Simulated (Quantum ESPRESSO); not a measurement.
## K2S: optical spectrum from first principles

Aim: the dielectric function of K2S, and the optical constants that follow from it.

Method: DFT, PBE, plane waves with norm-conserving potentials (PseudoDojo), scalar-relativistic, independent-particle optical response without local fields and without the non-local commutator, in Quantum ESPRESSO 7.5.

This is a report of a sequence of runs, with most program output left out.

## 1. Set-up

It takes space group Fm-3m (No. 225, cubic). Conventional cell: a = 7.391 Å, b = 7.391 Å, c = 7.391 Å, α = 90.00°, β = 90.00°, γ = 90.00°. Nearest to K lie 4 S at 3.20 Å. S has 8 K at 3.20 Å nearest. Farther neighbours and most contacts between anions are not listed.

## 2. Ground state

The self-consistent density comes first; it also tells whether there is a gap, which decides the occupations and the need for a Drude term.

This step: DFT, PBE, plane waves with norm-conserving potentials (PseudoDojo), scalar-relativistic, ground state (Quantum ESPRESSO 7.5).

scf.in

```
&control
  calculation = 'scf'
  prefix = 'x'
  outdir = './tmp'
  pseudo_dir = './'
  verbosity = 'high'
/
&system
  ibrav = 0
  nat = 3
  ntyp = 2
  ecutwfc = 70
  occupations = 'smearing'
  smearing = 'fd'
  degauss = 0.003675
  nbnd = 16
/
&electrons
  conv_thr = 1e-09
  electron_maxstep = 100
/
ATOMIC_SPECIES
  K 1.0 K.upf
  S 1.0 S.upf
CELL_PARAMETERS angstrom
  0.000000000000 3.695500000000 3.695500000000
  3.695500000000 0.000000000000 3.695500000000
  3.695500000000 3.695500000000 0.000000000000
ATOMIC_POSITIONS crystal
  K 0.750000000000 0.750000000000 0.750000000000
  K 0.250000000000 0.250000000000 0.250000000000
  S 0.000000000000 0.000000000000 0.000000000000
K_POINTS automatic
  5 5 5 0 0 0
```

Launch:

```bash
$ mpirun -n 4 pw.x -nk 4 -in scf.in
```

Wall time 7.9 s (4 MPI ranks of Arm Neoverse V2, shared host); peak memory 0.1 GiB.

Numbers from this step:

```
total energy           : -142.5 Ry
gap on the k-mesh      : 2.405 eV
direct gap on the mesh : 2.597 eV
```

There is a gap, 2.41 eV on this mesh (points off the mesh can give less), so no carriers' term is needed.

## 3. Ground state with the final occupations

The ground state once more, with the occupations that the first run showed to fit.

scf.in: that of step 2 with these lines changed.

```diff
@@ -12,6 +12,3 @@
   ecutwfc = 70
-  occupations = 'smearing'
-  smearing = 'fd'
-  degauss = 0.003675
-  nbnd = 16
+  occupations = 'fixed'
 /
```

Launch:

```bash
$ mpirun -n 4 pw.x -nk 4 -in scf.in
```

The job ended after 6.9 s (4 MPI ranks; peak memory 0.1 GiB; 27 s of CPU time).

## 4. Bands on the whole mesh, 8×8×8

At the fixed density, many empty bands are solved on the mesh of the response, since the spectrum sums over them.

This step: DFT, PBE, plane waves with norm-conserving potentials (PseudoDojo), scalar-relativistic, bands at fixed density (Quantum ESPRESSO 7.5).

nscf.in, as its differences from scf.in of step 3:

```diff
@@ -1,3 +1,3 @@
 &control
-  calculation = 'scf'
+  calculation = 'nscf'
   prefix = 'x'
@@ -5,3 +5,2 @@
   pseudo_dir = './'
-  verbosity = 'high'
 /
@@ -13,2 +12,5 @@
   occupations = 'fixed'
+  nbnd = 50
+  nosym = .true.
+  noinv = .true.
 /
@@ -17,2 +19,3 @@
   electron_maxstep = 100
+  diago_full_acc = .true.
 /
@@ -30,2 +33,2 @@
 K_POINTS automatic
-  5 5 5 0 0 0
+  8 8 8 0 0 0
```

Launch:

```bash
$ mpirun -n 4 pw.x -nk 4 -in nscf.in
```

The job ended after 13 min (4 MPI ranks; peak memory 0.09 GiB; 53 min of CPU time).

## 5. Dielectric function

With the density converged, the vertical transitions are summed over the zone.

This step: DFT, PBE, plane waves with norm-conserving potentials (PseudoDojo), scalar-relativistic, independent-particle optical response without local fields and without the non-local commutator (Quantum ESPRESSO 7.5).

epsilon.in

```
&inputpp
  prefix = 'x'
  outdir = './tmp'
  calculation = 'eps'
/
&energy_grid
  smeartype = 'gauss'
  intersmear = 0.2
  wmin = 0.0
  wmax = 22
  nw = 500
/
```

Launch:

```bash
$ mpirun -n 4 epsilon.x -nk 4 -in epsilon.in
```

Wall time 2.4 s (4 MPI ranks); peak memory 0.06 GiB; 9.3 s of CPU time.

Read-outs, printed or worked out from the files:

* electronic dielectric constant ε∞, mean over x, y and z (by symmetry where fewer were run): 3.963
* main peak of Im epsilon, first axis: 5.596 eV
* centre of weight of the strongest loss peak in the window: 9.768 eV

The Im ε, any direction has structure finer than the step of the table below, so its rows give means over 0.5 eV, whole bins alone (the curve runs from 0 to 22 eV). Peaks (eV: height): 4.28: 4.81, 5.60: 6.02, 8.46: 4.47, 11.86: 1.77, 18.08: 2.30, 20.94: 3.50.

Values under the direct gap are tails of Lorentzian lines. Table of Im ε, any direction by photon energy; means over each step:

photon energy (eV), Im ε, any direction and a bar:
```
      0.5       0.01 
      1.0       0.02 
      1.5       0.04 
      2.0       0.08 
      2.5       0.29 ##
      3.0       1.09 ######
      3.5       1.95 ###########
      4.0       3.51 ####################
      4.5       2.84 ################
      5.0       1.28 #######
      5.5       5.37 ##############################
      6.0       4.79 ###########################
      6.5       3.03 #################
      7.0       1.76 ##########
      7.5       2.43 ##############
      8.0       3.03 #################
      8.5       3.97 ######################
      9.0       2.07 ############
      9.5       0.98 #####
     10.0       0.70 ####
     10.5       0.53 ###
     11.0       0.51 ###
     11.5       1.38 ########
     12.0       1.51 ########
     12.5       1.24 #######
     13.0       1.17 #######
     13.5       0.87 #####
     14.0       0.52 ###
     14.5       0.52 ###
     15.0       0.37 ##
     15.5       0.29 ##
     16.0       0.28 ##
     16.5       0.63 ###
     17.0       0.58 ###
     17.5       0.53 ###
     18.0       1.87 ##########
     18.5       2.04 ###########
     19.0       1.59 #########
     19.5       1.41 ########
     20.0       2.41 #############
     20.5       2.48 ##############
     21.0       3.03 #################
     21.5       1.68 #########
```

Re ε, any direction against photon energy:

| photon energy (eV) | Re ε, any direction |
| --- | --- |
| 0.0 | 3.96 |
| 0.5 | 3.99 |
| 1.0 | 4.06 |
| 1.5 | 4.21 |
| 2.0 | 4.48 |
| 2.5 | 5.05 |
| 3.0 | 5.02 |
| 3.5 | 5.84 |
| 4.0 | 5.00 |
| 4.5 | 2.01 |
| 5.0 | 4.69 |
| 5.5 | 4.59 |
| 6.0 | 1.34 |
| 6.5 | 0.335 |
| 7.0 | 1.68 |
| 7.5 | 2.03 |
| 8.0 | 2.29 |
| 8.5 | 0.315 |
| 9.0 | -1.13 |
| 9.5 | 0.0255 |
| 10.0 | 0.354 |
| 10.5 | 0.984 |
| 11.0 | 1.50 |
| 11.5 | 1.66 |
| 12.0 | 0.795 |
| 12.5 | 0.986 |
| 13.0 | 0.936 |
| 13.5 | 0.594 |
| 14.0 | 0.874 |
| 14.5 | 1.02 |
| 15.0 | 1.19 |
| 15.5 | 1.36 |
| 16.0 | 1.67 |
| 16.5 | 2.02 |
| 17.0 | 1.73 |
| 17.5 | 2.53 |
| 18.0 | 2.78 |
| 18.5 | 1.96 |
| 19.0 | 1.27 |
| 19.5 | 2.14 |
| 20.0 | 1.77 |
| 20.5 | 1.47 |
| 21.0 | 0.176 |
| 21.5 | 0.395 |
| 22.0 | 0.883 |

The loss function −Im 1/ε at q → 0, any direction has structure finer than the step of the table below, so its rows give means over 0.5 eV, whole bins alone (the curve runs from 0 to 22 eV). Peaks (eV: height): 4.54: 0.247, 6.83: 0.510, 9.96: 1.19, 13.62: 0.891, 18.96: 0.404, 21.43: 0.623.

Values under the direct gap are tails of Lorentzian lines. Loss function −Im 1/ε at q → 0, any direction against energy loss; means over each step:

energy loss (eV), loss function −Im 1/ε at q → 0, any direction and a bar:
```
      0.5       0.00 
      1.0       0.00 
      1.5       0.00 
      2.0       0.00 
      2.5       0.01 
      3.0       0.04 #
      3.5       0.06 ##
      4.0       0.09 ###
      4.5       0.19 ######
      5.0       0.05 ##
      5.5       0.10 ###
      6.0       0.20 ######
      6.5       0.33 ##########
      7.0       0.34 ##########
      7.5       0.24 #######
      8.0       0.23 #######
      8.5       0.24 #######
      9.0       0.44 #############
      9.5       0.98 ############################
     10.0       1.03 ##############################
     10.5       0.50 ##############
     11.0       0.21 ######
     11.5       0.28 ########
     12.0       0.47 ##############
     12.5       0.51 ###############
     13.0       0.56 ################
     13.5       0.76 ######################
     14.0       0.52 ###############
     14.5       0.38 ###########
     15.0       0.25 #######
     15.5       0.15 ####
     16.0       0.10 ###
     16.5       0.14 ####
     17.0       0.16 #####
     17.5       0.08 ##
     18.0       0.18 #####
     18.5       0.27 ########
     19.0       0.37 ###########
     19.5       0.23 #######
     20.0       0.26 #######
     20.5       0.30 #########
     21.0       0.32 #########
     21.5       0.55 ################
```

The reflectivity at normal incidence, any direction has structure finer than the step of the table below, so its rows give means over 0.5 eV, whole bins alone (the curve runs from 0 to 22 eV). Peaks (eV: height): 4.28: 23.0, 5.64: 27.2, 8.99: 37.2, 11.95: 10.3, 18.08: 12.2, 21.16: 25.9.

The reflectivity at normal incidence, any direction by photon energy; means over each step:

| photon energy (eV) | reflectivity at normal incidence, any direction (%) |
| --- | --- |
| 0.5 | 11.1 |
| 1.0 | 11.4 |
| 1.5 | 11.9 |
| 2.0 | 12.9 |
| 2.5 | 14.7 |
| 3.0 | 16.2 |
| 3.5 | 17.9 |
| 4.0 | 20.8 |
| 4.5 | 14.8 |
| 5.0 | 14.5 |
| 5.5 | 26.2 |
| 6.0 | 25.6 |
| 6.5 | 20.9 |
| 7.0 | 9.88 |
| 7.5 | 12.8 |
| 8.0 | 15.9 |
| 8.5 | 26.8 |
| 9.0 | 32.6 |
| 9.5 | 18.0 |
| 10.0 | 7.96 |
| 10.5 | 1.93 |
| 11.0 | 2.09 |
| 11.5 | 6.94 |
| 12.0 | 8.67 |
| 12.5 | 6.74 |
| 13.0 | 6.80 |
| 13.5 | 6.00 |
| 14.0 | 1.94 |
| 14.5 | 1.52 |
| 15.0 | 0.878 |
| 15.5 | 1.03 |
| 16.0 | 1.97 |
| 16.5 | 3.95 |
| 17.0 | 3.17 |
| 17.5 | 5.71 |
| 18.0 | 11.0 |
| 18.5 | 10.7 |
| 19.0 | 8.21 |
| 19.5 | 7.37 |
| 20.0 | 12.9 |
| 20.5 | 13.6 |
| 21.0 | 22.7 |
| 21.5 | 15.0 |

The refractive index n and extinction k by photon energy:

| photon energy (eV) | n | k |
| --- | --- | --- |
| 0 | 1.99 | 0 |
| 1 | 2.02 | 0.00534 |
| 2 | 2.12 | 0.0172 |
| 3 | 2.26 | 0.306 |
| 4 | 2.40 | 0.876 |
| 5 | 2.18 | 0.238 |
| 6 | 1.78 | 1.35 |
| 7 | 1.41 | 0.555 |
| 8 | 1.73 | 0.841 |
| 9 | 0.742 | 1.30 |
| 10 | 0.742 | 0.444 |
| 11 | 1.24 | 0.173 |
| 12 | 1.13 | 0.696 |
| 13 | 1.12 | 0.566 |
| 14 | 0.975 | 0.277 |
| 15 | 1.11 | 0.170 |
| 16 | 1.30 | 0.105 |
| 17 | 1.33 | 0.214 |
| 18 | 1.77 | 0.600 |
| 19 | 1.27 | 0.573 |
| 20 | 1.57 | 0.828 |
| 21 | 1.32 | 1.25 |
| 22 | 1.27 | 0.857 |

From ε follow the optical constants at some laser and lamp lines:

| wavelength (nm) | n | k | R (%) | 1/α |
| --- | --- | --- | --- | --- |
| 1064 | 2.03 | 0.007 | 11.5 | 13 µm |
| 800 | 2.06 | 0.010 | 12.0 | 6.4 µm |
| 633 | 2.11 | 0.016 | 12.7 | 3.1 µm |
| 532 | 2.19 | 0.031 | 13.9 | 1.3 µm |
| 450 | 2.34 | 0.117 | 16.2 | 305 nm |
| 365 | 2.40 | 0.328 | 17.7 | 89 nm |
| 248 | 2.18 | 0.238 | 14.2 | 83 nm |

Below the direct gap, k and the depth come from the tails of the Lorentzian lines, not from transitions.

Rows near the edge hang on the gap, which this functional as a rule makes too small, and phonon-assisted absorption is left out.

## 6. What came out

```yaml
electronic_dielectric_constant_eps_infinity_mean_over_x_y_and_z_by_symmetry_where_fewer_were_run_independent_particles: 3.96
main_peak_of_im_epsilon_first_axis: 5.60 eV
centre_of_weight_of_the_strongest_loss_peak_in_the_window_first_axis: 9.77 eV
```

What this shows: At this level (PBE, independent particles) K2S has ε∞ = 3.96 and n = 2.01 at 1550 nm, and Im ε peaks at 5.6 eV. Distinct maxima of Im ε, read by a parabola through the highest points, lie at 3.99 eV (4.2), 4.29 eV (4.8), 5.60 eV (6.0) and 8.46 eV (4.5). Excitons and phonon-assisted transitions are missing, and so are local fields; PBE gaps are as a rule too small, which pulls the onset down and ε∞ up. epsilon.x leaves out the commutator of the non-local potential, so its intensities are off, as a rule too high. The sum runs over mesh points, so small or evenly spaced maxima can still be ripples of the mesh.

[Machine, clock, banner and «Message from routine» lines are left out of the logs.]

[Logs are printed without paths, hosts, clocks, repeated set-up lines and the standing remarks that a program may print on its own settings, such as how far it seeks lower states.]

[Hosts, paths, dates, database ids (printed as entryN), source tags and the programs' standing remarks are cut or masked in the printed files.]
